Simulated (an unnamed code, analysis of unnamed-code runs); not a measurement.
## C (Fd-3m): NVH, q = −1

Aim: the structure, spin and electronic states of NVH in C (Fd-3m) with charge −1. The model is a cell of 64 host atoms with 1 site emptied, 1 N put on a site of the host and 1 H added.

Main program and level: unnamed code; plane-wave PAW DFT, r2SCAN; relaxation and single points of a defect supercell at fixed charge in a uniform background.

## Step 1: The starting structure

The cell holds 64 atoms: 62 C, 1 N and 1 H. Cell: a = 7.121 Å, b = 7.121 Å, c = 7.121 Å, α = 90.0°, β = 90.0°, γ = 90.0°. It derives from C (space group Fd-3m). Nearest the centre at fractional (0.500, 0.500, 0.500): H64 at 0.44 Å, C23 at 1.54 Å, C38 at 1.54 Å, C60 at 1.54 Å, N16 at 1.54 Å, C28 at 2.52 Å, C19 at 2.52 Å, C12 at 2.52 Å. The cell carries charge −1.

Screening for the image-charge correction: ε∞ = 5.87, ε0 = 5.87, from a response run on this crystal (DFPT, PBEsol) at that run's own cell.

The cell's shortest repeat is 7.1 Å.

The total moment is held at 1 μB.

## Step 2: Relaxation, r2SCAN

Random displacements of about 0.05 Å break the site symmetry at the start, so that the relaxation can reach a distorted minimum if there is one. Forces are taken at the zone centre alone. The cell holds 1 electron more than the neutral one, with a uniform background that keeps it neutral on the whole. The electron count is odd, so at least one spin is unpaired; this run locks the moment at 1 μB.

Input file qm1_M1.relax_smeared/input.yaml:

```yaml
crystal:
  lattice:
    - [7.1205178, 0.0, 0.0]
    - [0.0, 7.1205178, 0.0]
    - [0.0, 0.0, 7.1205178]
  atoms:
    - { symbol: C, position: [0.0, 0.0, 0.0] }
    - { symbol: C, position: [0.0, 0.25, 0.25] }
    - { symbol: C, position: [0.25, 0.0, 0.25] }
    - { symbol: C, position: [0.25, 0.25, 0.0] }
    - { symbol: C, position: [0.125, 0.125, 0.125] }
    - { symbol: C, position: [0.125, 0.375, 0.375] }
    - { symbol: C, position: [0.375, 0.125, 0.375] }
    - { symbol: C, position: [0.375, 0.375, 0.125] }
    - { symbol: C, position: [0.0, 0.0, 0.5] }
    - { symbol: C, position: [0.0, 0.25, 0.75] }
    - { symbol: C, position: [0.25, 0.0, 0.75] }
    - { symbol: C, position: [0.25, 0.25, 0.5] }
    - { symbol: C, position: [0.125, 0.125, 0.625] }
    - { symbol: C, position: [0.125, 0.375, 0.875] }
    - { symbol: C, position: [0.375, 0.125, 0.875] }
    - { symbol: "N", position: [0.375, 0.375, 0.625] }
    - { symbol: C, position: [0.0, 0.5, 0.0] }
    - { symbol: C, position: [0.0, 0.75, 0.25] }
    - { symbol: C, position: [0.25, 0.5, 0.25] }
    - { symbol: C, position: [0.25, 0.75, 0.0] }
    - { symbol: C, position: [0.125, 0.625, 0.125] }
    - { symbol: C, position: [0.125, 0.875, 0.375] }
    - { symbol: C, position: [0.375, 0.625, 0.375] }
    - { symbol: C, position: [0.375, 0.875, 0.125] }
    - { symbol: C, position: [0.0, 0.5, 0.5] }
    - { symbol: C, position: [0.0, 0.75, 0.75] }
    - { symbol: C, position: [0.25, 0.5, 0.75] }
    - { symbol: C, position: [0.25, 0.75, 0.5] }
    - { symbol: C, position: [0.125, 0.625, 0.625] }
    - { symbol: C, position: [0.125, 0.875, 0.875] }
    - { symbol: C, position: [0.375, 0.625, 0.875] }
    - { symbol: C, position: [0.375, 0.875, 0.625] }
    - { symbol: C, position: [0.5, 0.0, 0.0] }
    - { symbol: C, position: [0.5, 0.25, 0.25] }
    - { symbol: C, position: [0.75, 0.0, 0.25] }
    - { symbol: C, position: [0.75, 0.25, 0.0] }
    - { symbol: C, position: [0.625, 0.125, 0.125] }
    - { symbol: C, position: [0.625, 0.375, 0.375] }
    - { symbol: C, position: [0.875, 0.125, 0.375] }
    - { symbol: C, position: [0.875, 0.375, 0.125] }
    - { symbol: C, position: [0.5, 0.0, 0.5] }
    - { symbol: C, position: [0.5, 0.25, 0.75] }
    - { symbol: C, position: [0.75, 0.0, 0.75] }
    - { symbol: C, position: [0.75, 0.25, 0.5] }
    - { symbol: C, position: [0.625, 0.125, 0.625] }
    - { symbol: C, position: [0.625, 0.375, 0.875] }
    - { symbol: C, position: [0.875, 0.125, 0.875] }
    - { symbol: C, position: [0.875, 0.375, 0.625] }
    - { symbol: C, position: [0.5, 0.5, 0.0] }
    - { symbol: C, position: [0.5, 0.75, 0.25] }
    - { symbol: C, position: [0.75, 0.5, 0.25] }
    - { symbol: C, position: [0.75, 0.75, 0.0] }
    - { symbol: C, position: [0.625, 0.625, 0.125] }
    - { symbol: C, position: [0.625, 0.875, 0.375] }
    - { symbol: C, position: [0.875, 0.625, 0.375] }
    - { symbol: C, position: [0.875, 0.875, 0.125] }
    - { symbol: C, position: [0.5, 0.75, 0.75] }
    - { symbol: C, position: [0.75, 0.5, 0.75] }
    - { symbol: C, position: [0.75, 0.75, 0.5] }
    - { symbol: C, position: [0.625, 0.625, 0.625] }
    - { symbol: C, position: [0.625, 0.875, 0.875] }
    - { symbol: C, position: [0.875, 0.625, 0.875] }
    - { symbol: C, position: [0.875, 0.875, 0.625] }
    - { symbol: H, position: [0.464353, 0.535647, 0.464353] }
  host:
    repeats: [2, 2, 2]
    atoms:
      - { symbol: C, position: [0.0, 0.0, 0.0] }
      - { symbol: C, position: [0.0, 0.5, 0.5] }
      # ... 6 more atoms of the perfect host
total_charge: -1
basis:
  ecutwfc: 500
  xc_grid: 2
hamiltonian:
  xc: r2scan
kpoints:
  mp_grid: { grid: [1, 1, 1] }
magnetization:
  spin_polarized: true
  initial_magnetization: 1
  spin_locking: { lock_magnetization: hard }
scf:
  occupations: { method: fermi_dirac, width: 0.01 }
  max_iter: 60
output:
  forces: true
  charged_corrections:
    epsilon: 5.87
    static_epsilon: 5.87
    defect_position: [0.5, 0.5, 0.5]
relax:
  f_tol: 0.01
  max_steps: 80
  random_displacement: { amplitude: 0.05, seed: 4202 }
checkpoint:
  write: "../qm1_M1.relax_smeared.run"
  compress: false
  write_wavefunctions: true
  write_every: 100000
```

Started as:

```console
$ dft run input.yaml --threads 4 --pin off --max-ram 8478MiB --backend cpu --events-out ev --progress --plain --runs-dir out
```

Numbers of over 12 decimals in the logs are rounded to 6 here.

Log:

```text
[... repeated set-up lines and file paths are left out, and long positions are rounded to six places ...]
Warning: This run holds its total moment fixed (magnetization.spin_locking.lock_magnetization: hard) and mixes its density by anderson or broyden (scf.mixing.algorithm, typed or taken by auto). [...]
Engine: dft, aarch64-unknown-linux-gnu
Pseudopotentials: kind: paw
Pseudopotential: C, paw, valence charge 4, recommended cutoff 500 eV (meta_gga), C.paw
Pseudopotential: N, paw, valence charge 5, recommended cutoff 500 eV (meta_gga), N.paw
Pseudopotential: H, paw, valence charge 1, recommended cutoff 500 eV (meta_gga), H.paw
Functional definition: r2SCAN
  parameter k0 = 0.174
  parameter k1 = 0.065
  parameter a1 = 4.9479
  exchange = r2scan_x(k0 = k0, k1 = k1, a1 = a1)
  correlation = r2scan_c
Crystal: 64 atoms, lattice volume = 361.023 Å³
Basis set: ecut = 500 eV, 9093 PW (Γ), exchange–correlation on 108×108×108 points (8 copies of the dense FFT grid, shifted against one another)
Bands: 192, of which v1, the nominal top of the filled ones, is band 128 counted from 1 (127 counted from 0)
Symmetry: 1 space group operations
k-points: 1
Non-local potential: C, projectors of the file, l = 0: 2, l = 1: 2, l = 2: 1
Non-local potential: N, projectors of the file, l = 0: 2, l = 1: 2, l = 2: 1
Non-local potential: H, projectors of the file, l = 0: 2, l = 1: 1
PAW form: soft (Blöchl's): semilocal exchange-correlation on the pseudo side does not see the compensation charge
PAW frozen core: C, regenerated for the run's functional (the file was generated under x = pbe(κ = 0.804, μ = 0.219515), c = pbe(β = 0.066725))
PAW frozen core: N, regenerated for the run's functional (the file was generated under x = pbe(κ = 0.804, μ = 0.219515), c = pbe(β = 0.066725))
PAW one-centre angular grid: C, 302 points (default); XC on 239 of its mesh's 2573 points in the sphere
PAW one-centre angular grid: N, 302 points (default); XC on 160 Gauss nodes
PAW one-centre angular grid: H, 302 points (default); XC on 160 Gauss nodes
Initial density: superposition of atomic densities (chi_scale 0.1, normalization cell, long waves kept (reshape's long-wave potential 0.21 eV rms))
Starting moments: Σ|m| = 1 μB on 64 of 64 sites
Initial wavefunctions: pseudopotential atomic-orbital guess
Functional: x = r2scan, c = r2scan; τ floored in thin density (d = 2e-4 eV/Å³)
SCF iter   1: F=—  HF=-15972.429385 eV  |F-HF|=—  |Δ(HF+E_count)|=         —  Δρ=7.21e-2 (↑7.21e-2 ↓7.08e-2)  dr2=5.28e1  dr2_τ=3.99e0  dr2_m=2.13e-1  M=1.000 μB ∫|m|=1.003 μB  β_m=1.20  ethr=3.10e-3  ⟨swp⟩=6.0  Hψ=1508  notcnv=0  defer=98
preconditioner: auto → Resta (q_TF=auto, 2.575 Å⁻¹)  ε∞=4.0  [insulator: Δε(μ)=0.414 eV  Ē_g=18.165 eV  σ=0.010 eV  W_gap=1.00  n_scr=92 (ndim 8)  ℏωp=31.2 eV  f_vac=0.000  D(μ)=0.00/eV (n_scr^D=0)  ε∞_Penn≈4.0]
spin=Collinear: Resta preconditioning applied to the charge; magnetization (m = ρ↑ − ρ↓) channel mixes plain (no charge-response kernel on spin).
SCF iter   2: F=—  HF=-15969.734706 eV  |F-HF|=—  |Δ(HF+E_count)|=    2.69e0  Δρ=5.21e-2 (↑5.21e-2 ↓5.20e-2)  dr2=2.81e1  dr2_τ=1.47e-1  dr2_m=7.92e-3  M=1.000 μB ∫|m|=1.175 μB  β_m=1.20  ethr=3.10e-3  ⟨swp⟩=3.0  Hψ=691  notcnv=0  defer=114  κ⁻¹=1.0e0(r=1)
SCF iter   3: F=—  HF=-15966.931623 eV  |F-HF|=—  |Δ(HF+E_count)|=    2.80e0  Δρ=2.26e-2 (↑2.24e-2 ↓2.26e-2)  dr2=5.39e0  dr2_τ=3.00e-2  dr2_m=7.05e-3  M=1.000 μB ∫|m|=1.282 μB  β_m=1.20  ethr=3.10e-3  ⟨swp⟩=3.0  Hψ=491  notcnv=0  defer=114  κ⁻¹=1.9e-1(r=2)
SCF iter   4: F=—  HF=-15966.224638 eV  |F-HF|=—  |Δ(HF+E_count)|=   7.07e-1  Δρ=5.56e-3 (↑5.56e-3 ↓5.51e-3)  dr2=2.71e-1  dr2_τ=4.03e-3  dr2_m=3.42e-3  M=1.000 μB ∫|m|=1.275 μB  β_m=1.20  ethr=2.11e-3  ⟨swp⟩=3.0  Hψ=712  notcnv=0  defer=114  κ⁻¹=4.4e-3(r=3)
SCF iter   5: F=—  HF=-15966.358303 eV  |F-HF|=—  |Δ(HF+E_count)|=   1.34e-1  Δρ=3.05e-3 (↑2.68e-3 ↓3.05e-3)  dr2=7.28e-2  dr2_τ=1.05e-3  dr2_m=1.23e-3  M=1.000 μB ∫|m|=1.235 μB  β_m=1.20  ethr=1.06e-4  ⟨swp⟩=3.0  Hψ=512  notcnv=0  defer=114  κ⁻¹=7.7e-4(r=4)
SCF iter   6: F=—  HF=-15966.389936 eV  |F-HF|=—  |Δ(HF+E_count)|=   3.16e-2  Δρ=1.56e-3 (↑1.56e-3 ↓1.37e-3)  dr2=1.26e-2  dr2_τ=3.62e-4  dr2_m=4.59e-4  M=1.000 μB ∫|m|=1.244 μB  β_m=1.20  ethr=2.85e-5  ⟨swp⟩=3.0  Hψ=512  notcnv=0  defer=114  κ⁻¹=3.9e-4(r=5)
SCF iter   7: F=—  HF=-15966.401575 eV  |F-HF|=—  |Δ(HF+E_count)|=   1.16e-2  Δρ=1.10e-3 (↑6.48e-4 ↓1.10e-3)  dr2=6.32e-3  dr2_τ=1.51e-4  dr2_m=7.87e-4  M=1.000 μB ∫|m|=1.241 μB  β_m=1.20  ethr=4.93e-6  ⟨swp⟩=3.0  Hψ=486  notcnv=0  defer=114  κ⁻¹=1.2e-4(r=6)
SCF iter   8: F=—  HF=-15966.402507 eV  |F-HF|=—  |Δ(HF+E_count)|=   9.33e-4  Δρ=8.48e-4 (↑5.85e-4 ↓8.48e-4)  dr2=4.33e-3  dr2_τ=8.14e-5  dr2_m=2.94e-4  M=1.000 μB ∫|m|=1.239 μB  β_m=1.20  ethr=2.48e-6  ⟨swp⟩=2.5  Hψ=483  notcnv=0  defer=114  κ⁻¹=1.1e-5(r=7)
SCF iter   9: F=—  HF=-15966.403291 eV  |F-HF|=—  |Δ(HF+E_count)|=   7.84e-4  Δρ=3.77e-4 (↑3.34e-4 ↓3.77e-4)  dr2=6.58e-4  dr2_τ=2.21e-5  dr2_m=3.52e-5  M=1.000 μB ∫|m|=1.238 μB  β_m=1.20  ethr=1.70e-6  ⟨swp⟩=3.0  Hψ=546  notcnv=0  defer=114  κ⁻¹=2.8e-6(r=8)
SCF iter  10: F=—  HF=-15966.403675 eV  |F-HF|=—  |Δ(HF+E_count)|=   3.84e-4  Δρ=1.09e-4 (↑8.44e-5 ↓1.09e-4)  dr2=8.41e-5  dr2_τ=1.60e-6  dr2_m=7.73e-6  M=1.000 μB ∫|m|=1.239 μB  β_m=1.20  ethr=2.58e-7  ⟨swp⟩=2.0  Hψ=625  notcnv=0  defer=114  κ⁻¹=1.8e-6(r=8)
SCF iter  11: F=—  HF=-15966.403708 eV  |F-HF|=—  |Δ(HF+E_count)|=   3.27e-5  Δρ=3.43e-5 (↑3.22e-5 ↓3.43e-5)  dr2=8.94e-6  dr2_τ=1.36e-7  dr2_m=3.35e-7  M=1.000 μB ∫|m|=1.239 μB  β_m=1.20  ethr=3.30e-8  ⟨swp⟩=2.5  Hψ=510  notcnv=0  defer=114  κ⁻¹=1.4e-6(r=8)
SCF iter  12: F=—  HF=-15966.403720 eV  |F-HF|=—  |Δ(HF+E_count)|=   1.24e-5  Δρ=1.37e-5 (↑1.29e-5 ↓1.37e-5)  dr2=1.12e-6  dr2_τ=2.00e-8  dr2_m=3.06e-8  M=1.000 μB ∫|m|=1.239 μB  β_m=1.20  ethr=9.80e-10  ⟨swp⟩=4.0  Hψ=1043  notcnv=0  κ⁻¹=1.7e-5(r=8)
SCF iter  13: F=-15966.403725 eV  HF=-15966.403724 eV  |F-HF|=9.99e-7  |Δ(HF+E_count)|=   3.39e-6  Δρ=6.85e-6 (↑6.54e-6 ↓6.85e-6)  dr2=2.88e-7  dr2_τ=4.70e-9  dr2_m=3.83e-9  M=1.000 μB ∫|m|=1.239 μB  ethr=4.39e-10  ⟨swp⟩=3.0  Hψ=888  notcnv=0
SCF 1 converged in 13 iterations: F = -15966.403725 eV  dr2 = 2.88e-7
  greatest PAW one-centre occupation: 0.802 electrons in one spin orbital (limit 2), on the N atom at site 15 (counted from 0), in its partial waves of l = 0
relax step   1: F+E_penalty+E_count = -15966.40372466 eV  Δ(F+E_penalty+E_count) = +0.000e0 eV  max|allowed force component| = 5.063e0 eV/Å  Δτ_max = 0.0000 Å  (13 SCF iters, dr2 threshold 2.50e-6 eV, accepted)
[...]
SCF iter   3: F=—  HF=-15971.831287 eV  |F-HF|=—  |Δ(HF+E_count)|=   1.59e-6  Δρ=1.92e-5 (↑1.92e-5 ↓1.92e-5)  dr2=2.62e-6  dr2_τ=1.47e-8  dr2_m=4.67e-9  M=1.000 μB ∫|m|=1.271 μB  β_m=1.20  ethr=4.71e-9  ⟨swp⟩=2.0  Hψ=437  notcnv=0  defer=116  κ⁻¹=1.8e-1(r=2)
SCF iter   4: F=—  HF=-15971.831287 eV  |F-HF|=—  |Δ(HF+E_count)|=   7.57e-8  Δρ=7.32e-6 (↑5.78e-6 ↓7.32e-6)  dr2=3.74e-7  dr2_τ=4.12e-9  dr2_m=1.89e-8  M=1.000 μB ∫|m|=1.271 μB  β_m=1.20  ethr=1.03e-9  ⟨swp⟩=2.0  Hψ=521  notcnv=0  defer=116  κ⁻¹=7.8e-3(r=3)
SCF iter   5: F=—  HF=-15971.831287 eV  |F-HF|=—  |Δ(HF+E_count)|=   2.97e-8  Δρ=5.63e-6 (↑4.40e-6 ↓5.63e-6)  dr2=2.63e-7  dr2_τ=1.53e-9  dr2_m=5.73e-9  M=1.000 μB ∫|m|=1.271 μB  β_m=1.20  ethr=3.92e-11  ⟨swp⟩=4.0  Hψ=969  notcnv=0  κ⁻¹=1.1e-3(r=4)
SCF iter   6: F=—  HF=-15971.831287 eV  |F-HF|=—  |Δ(HF+E_count)|=   8.02e-9  Δρ=1.84e-6 (↑1.84e-6 ↓1.75e-6)  dr2=2.09e-8  dr2_τ=5.34e-10  dr2_m=1.94e-9  M=1.000 μB ∫|m|=1.271 μB  β_m=1.20  ethr=3.92e-11  ⟨swp⟩=2.0  Hψ=1137  notcnv=0  κ⁻¹=4.5e-4(r=5)
SCF iter   7: F=—  HF=-15971.831287 eV  |F-HF|=—  |Δ(HF+E_count)|=   9.49e-9  Δρ=2.04e-6 (↑9.41e-7 ↓2.04e-6)  dr2=2.61e-8  dr2_τ=4.83e-10  dr2_m=3.20e-9  M=1.000 μB ∫|m|=1.271 μB  β_m=1.20  ethr=8.21e-12  ⟨swp⟩=3.5  Hψ=807  notcnv=0  κ⁻¹=1.4e-4(r=6)
SCF iter   8: F=-15971.831287 eV  HF=-15971.831287 eV  |F-HF|=3.17e-10  |Δ(HF+E_count)|=   3.25e-9  Δρ=6.62e-7 (↑5.34e-7 ↓6.62e-7)  dr2=2.96e-9  dr2_τ=4.69e-11  dr2_m=1.37e-10  M=1.000 μB ∫|m|=1.271 μB  ethr=8.21e-12  ⟨swp⟩=4.0  Hψ=863  notcnv=0
SCF 6 converged in 8 iterations: F = -15971.831287 eV  dr2 = 2.96e-9
relax step   6: F+E_penalty+E_count = -15971.83128717 eV  Δ(F+E_penalty+E_count) = -7.894e-5 eV  max|allowed force component| = 5.685e-3 eV/Å  Δτ_max = 0.0006 Å  (8 SCF iters, accepted)
NSCF: frozen V_eff on 1 k-points
the band table was solved once a step of the walk had ended and its energy, with any forces and stress, was formed, with the checks that follow a solve (2015 applications of the Hamiltonian). They found nothing against the state; [...]
iter 1 solved again at ethr=1.16e-12 eV; its pass at ethr=3.10e-3 eV (dr2=2.97e-9 eV) is discarded
SCF iter   1: F=—  HF=-15971.831287 eV  |F-HF|=—  |Δ(HF+E_count)|=         —  Δρ=6.63e-7 (↑5.34e-7 ↓6.63e-7)  dr2=2.96e-9  dr2_τ=4.70e-11  dr2_m=1.38e-10  M=1.000 μB ∫|m|=1.271 μB  β_m=1.20  ethr=1.16e-12  ⟨swp⟩=2.5  Hψ=1363  notcnv=0
SCF iter   2: F=-15971.831287 eV  HF=-15971.831287 eV  |F-HF|=1.31e-10  |Δ(HF+E_count)|=  6.58e-10  Δρ=4.77e-7 (↑4.05e-7 ↓4.77e-7)  dr2=2.00e-9  dr2_τ=1.63e-11  dr2_m=2.74e-11  M=1.000 μB ∫|m|=1.271 μB  ethr=1.16e-12  ⟨swp⟩=3.0  Hψ=639  notcnv=0
SCF 7 converged in 2 iterations: F = -15971.831287 eV  dr2 = 2.00e-9
NSCF: frozen V_eff on 1 k-points
the band table was solved once a step of the walk had ended and its energy, with any forces and stress, was formed, with the checks that follow a solve (1427 applications of the Hamiltonian). They found nothing against the state; [...]
SCF converged after 2 iterations
Stability not checked: this state was not tested for a lower state beside it, because the mixer in use, unlike msr1, does not test its closes by its own steps (another_mixer; see scf.mixing.algorithm and scf.lower_state_search)
Magnetization: 1.0000 μB (128.0000 up, 127.0000 down)
Absolute magnetization: 1.2718 μB (∫|ρ↑−ρ↓|, with the PAW one-centre terms)
Spin contamination: 0.0096 ħ² per cell (⟨S²⟩ above its minimum at these occupations)
Per-site moments (μB) at R_I (Å): [(0.000557418, 0.636418), (-0.00117959, 0.634777), (-0.000469775, 0.633874), [... 61 left out ...]
Free energy (F): -15971.831287 eV
Harris-Foulkes:  -15971.831287 eV  (|F-HF|=1.31e-10)
Internal energy: -15971.831287 eV  (E = F + TS)
E sigma→0 (E₀):  -15971.831287 eV
Fermi energy:    15.607634 (↑ 16.295012, ↓ 15.584573) eV
--- Per-component energies (eV) ---
  E_band       = 937.287064
  E_kinetic    = 5922.736381
  E_local      = -4114.533569  (includes V_loc(G=0)·N_el)
  E_nonlocal   = 1681.883049
  E_hartree    = 942.469847
  E_xc         = -3055.553879
  E_vxc        = -4225.842675  (∫ρ·V_xc dr)
  E_paw        = -6380.206027  (= ΣΔE_a)
  E_vpaw       = -435.725868  (= ΣTr[D̂ρ^β])
  E_aug_tail   = -0.000215  (compensation charges beyond the density's cutoff)
  E_vtau       = 223.830358  (kinetic-family band-sum trace: ∫τ·v_τ [+ j·A + Jᵃ·Aᵃ] dr)
  E_ewald      = -10967.061337
  E_core_change = -1.565536  (= ΣΔE_core)
  E_smearing   = -0.000000  (= −TS)
  E_closure    = -0.000000  (closes the sum)
  E_deformation_potential = -21.395444  (in the stress; not in F)
  Σ components = -15971.831287   (vs F -15971.831287, Δ=0.00e0)
--- Forces (eV/Å), atoms counted from 1 ---
  atom   1  C     -0.00159321     0.00123822    -0.00067346
  atom   2  C      0.00160188    -0.00116220    -0.00011441
  [... 9 atoms left out ...]
  atom  12  C      0.00123659     0.00095558     0.00008530
  [... 3 atoms left out ...]
  atom  16  N     -0.00200909    -0.00408624     0.00572479
  [... 2 atoms left out ...]
  atom  19  C     -0.00083173    -0.00069294    -0.00260787
  [... 3 atoms left out ...]
  atom  23  C      0.00029253     0.00083527     0.00421480
  [... 4 atoms left out ...]
  atom  28  C      0.00048052     0.00114131     0.00115731
  [... 9 atoms left out ...]
  atom  38  C     -0.00112813     0.00228368     0.00451323
  [... 3 atoms left out ...]
  atom  42  C     -0.00099496     0.00169370    -0.00373919
  [... 1 atom left out ...]
  atom  44  C      0.00235893    -0.00303695    -0.00174471
  [... 15 atoms left out ...]
  atom  60  C     -0.00027655    -0.00102529     0.00079178
  [... 3 atoms left out ...]
  atom  64  H     -0.00347208    -0.00038260    -0.00333016
  max |Σ_I F_I| component: 3.26e-3 eV/Å
--- Charged-cell corrections in eV (Makov–Payne, q = -1.000 e, ε = 5.870) ---
  F (periodic)     = -15971.831287  (uncorrected; the corrections below are reported, never added to it)
  E_corr1          = +0.488739  (monopole, q²α_M/2εL)
  F Makov-Payne    = -15971.342548  (F + E_corr1; no measured alignment; for a localised charge, not one spread in a band: unchecked)
  no potential alignment in this run, which stands beside a crystal: run the host's input off dft write-host-input, and read the two finished runs by dft place-levels (neither reads a slab, a wire or a sheet, whose cell leaves a vacuum)
--- Band table (eV) ---
  k-point 0 ↑: bands = ["-9.7594", "-8.1371", "-7.3479", "-7.3356", [... 184 left out ...] "24.4321", "24.5089", "24.5141", "24.5648"]
  k-point 0 ↓: bands = ["-9.7475", "-8.1298", "-7.3377", "-7.3259", [... 184 left out ...] "24.4581", "24.5410", "24.5446", "24.5951"]
--- Relaxed structure (6 steps of the walk, 5 accepted, 0 SCFs on fresh bases) ---
  F+E_penalty+E_count = -15971.83128717 eV   max|allowed force component| = 5.685e-3 eV/Å
  atoms:
    - { symbol: C, position: [-0.000350, 0.000842, 0.000365] }
    - { symbol: C, position: [0.000516, 0.250822, 0.251106] }
    [... 9 atoms left out ...]
    - { symbol: C, position: [0.249410, 0.250990, 0.505861] }
    [... 3 atoms left out ...]
    - { symbol: N, position: [0.361576, 0.363392, 0.637807] }
    [... 2 atoms left out ...]
    - { symbol: C, position: [0.248005, 0.503060, 0.248734] }
    [... 3 atoms left out ...]
    - { symbol: C, position: [0.365792, 0.634790, 0.366417] }
    [... 4 atoms left out ...]
    - { symbol: C, position: [0.247993, 0.752486, 0.498141] }
    [... 9 atoms left out ...]
    - { symbol: C, position: [0.638070, 0.367207, 0.366639] }
    [... 3 atoms left out ...]
    - { symbol: C, position: [0.494256, 0.251429, 0.749783] }
    [... 1 atom left out ...]
    - { symbol: C, position: [0.749768, 0.252087, 0.498116] }
    [... 15 atoms left out ...]
    - { symbol: C, position: [0.638055, 0.634548, 0.633982] }
    [... 3 atoms left out ...]
    - { symbol: H, position: [0.453576, 0.549503, 0.451812] }
```

Elapsed: 65 s, on 4 threads of Arm Neoverse V2, shared host; peak memory 0.94 GiB; 4.2 min of CPU time.

Step by step:

```csv
step,energy less that of the first step (eV),largest force component (eV/Å)
1,0.0000,5.0634
2,-4.3770,2.0805
3,-5.3945,0.3708
4,-5.3123,0.6991
5,-5.4275,0.0240
6,-5.4276,0.0057
```

Relaxation step 4 was tried and not accepted.

The atoms that moved most (Å, from the sites as typed, ahead of the random displacement, the mean shift of all atoms taken out):

```csv
atom,dx,dy,dz,length
N16,-0.093,-0.091,0.091,0.158
H64,-0.074,0.091,-0.090,0.148
C38,0.096,-0.063,-0.060,0.130
C60,0.096,0.060,0.063,0.129
C23,-0.063,0.062,-0.062,0.108
C27,-0.001,-0.041,0.001,0.041
C12,-0.001,-0.001,0.041,0.041
C42,-0.038,0.002,-0.002,0.038
```

The largest force component ends at 0.0057 eV/Å, within the tolerance of 0.01 eV/Å. The energy fell by 5.43 eV, counted from the randomly displaced start.

The atoms nearest to the centre after the run:

```csv
atom,distance (Å)
H64,0.593
C23,1.655
C38,1.662
C60,1.672
N16,1.697
C34,2.479
C57,2.491
C44,2.506
C42,2.510
C58,2.512
C51,2.512
C12,2.516
C59,2.518
C27,2.522
C19,2.534
C50,2.538
```

Neighbours of the added atoms: H64: C23 1.06, C60 1.94, C38 1.94 Å.

[end of part 1 of 2]

[Logs are printed without paths, hosts, clocks, repeated set-up lines and the standing remarks that a program may print on its own settings, such as how far it seeks lower states.]

[Hosts, paths, dates, database ids (printed as entryN), source tags and the programs' standing remarks are cut or masked in the printed files.]

[A defect's name tells the site on which it was built; relaxed atoms can leave that site.]

[For some hosts the program warned that the k-mesh of the response run may be too coarse for force constants and the static dielectric constant; such warnings are not shown here.]
